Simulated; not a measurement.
Records of electronic-structure calculations.

## Forces in amorphous SiO1.8 (557 atoms) up the ladder of functionals

The cell holds 557 atoms: 199 Si and 358 O. Its edges and angles: a = 20.457 Å, b = 20.457 Å, c = 20.457 Å, α = 90.0°, β = 90.0°, γ = 90.0°. 557 atoms (199 Si, 358 O) placed at random at 2.19 g/cm^3, melted at 5000 K for 10 ps at fixed volume with the Tersoff Si-O potential (Munetoh et al., Comput. Mater. Sci. 39, 334 (2007)). Quenched from 5000 K to 300 K at 500 K/ps and fixed volume, annealed at 2000 K for 50 ps, held 5 ps.

- method: Kohn-Sham DFT, PBE, PAW (set soft_1), plane waves (and 4 further levels or steps)
- program: unnamed code
- settings of one run: cutoff 420 eV, 1×1×1 k-mesh, Fermi-Dirac occupations, smearing width 0.025 eV, threads 32, repeats 1×1×1, PAW set soft 1
- cost: 6 runs, 3.6 min in all on 1 × NVIDIA GB200 with 32 threads of Arm Neoverse V2, shared host (the runs of this entry)
- notes: One k-point samples the zone, so gaps and level spacings can miss the band edges. The program’s warnings: xc potential rough in thin density. 9 levels are partly filled, by over 2 % (at Γ alone): no clear gap opens at this level. Levels of broken or missing bonds inside a gap of the host would look the same. The pressure of a single frame lacks the kinetic term.
- free energy per atom: -592.3431 eV/atom
- pressure: 1.454 GPa
- r.m.s. force component: 1.641 eV/Å
- wall time of the 6 DFT runs: 3.6 min

Changes of model move the forces as follows: functional PBEsol (4.2 %), functional LDA (10 %), functional r2SCAN (500 eV) (11 %) and functional HSE06, support functions (16 %). Scf.mixing.preconditioner = "ldos" had no effect here: forces stay within 0.002 meV/Å and the energy within 0.002 meV/atom.

[Hosts, paths, dates, database ids (printed as entryN), source tags and the programs' standing remarks are cut or masked in the printed files.]
